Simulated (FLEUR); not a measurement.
# Calculated records

**Magnetic state of GdTe from several starts**

Symmetry: Fm-3m, No. 225, cubic system. Conventional cell: a = 6.226 Å, b = 6.226 Å, c = 6.226 Å, α = 90.00°, β = 90.00°, γ = 90.00°. Nearest to Gd lie 6 Te at 3.11 Å. Nearest to Te lie 6 Gd at 3.11 Å. Farther neighbours and most contacts between anions are not listed.

```
method                   : LDA (VWN) with U = 4.02 eV, J = 0.7 eV on Gd f; all-electron FLAPW, Dirac cores, scalar-relativistic bands
program                  : FLEUR MaX-R8.1
settings of one run      : kmax 3.6 1/bohr, gmax 10.8 1/bohr, muffin tin radii Gd: 2.8, Te: 2.8 bohr, lmax Gd: [10, 8], Te: [10, 8], hist occupations, smearing width 0.08 eV, mixer Anderson, mixing 0.05, max iterations 130, stop 0.0001 me/bohr³, collinear spin, 6×6×3 k-mesh, double counting FLL, mesh matched on, seeded occupations whole cubic f orbitals, Hund's first rule, starting moments 7 -7 0 0 μB
cost                     : 3 runs, 3.7 min in all on 4 MPI ranks of Arm Neoverse V2, shared host (the runs of this entry)
notes                    : Only 3 starts were tried; other patterns of signs, canted and longer-period orders were not.
lowest state found       : antiferromagnetic (initial antiferro q=(0,0,1/2) +-)
largest site spin moment : 7.13 μB
next finished state      : antiferromagnetic, 23.2 meV a seeded atom higher
```

The lowest state found is antiferromagnetic, reached from the start antiferro q=(0,0,1/2) +-, with moments up to 7.13 μB. The next finished state costs 23 meV a seeded atom.

[Logs and program files are shortened in this print: banners, set-up blocks, solver, clock and traceback lines can be left out without a mark of their own.]

[Logs are printed without paths, hosts, clocks, repeated set-up lines and the standing remarks that a program may print on its own settings, such as how far it seeks lower states.]

[Hosts, paths, dates, database ids (printed as entryN), source tags and the programs' standing remarks are cut or masked in the printed files.]

[Where a cell is said to come from a database of computed structures, the database is the Materials Project.]
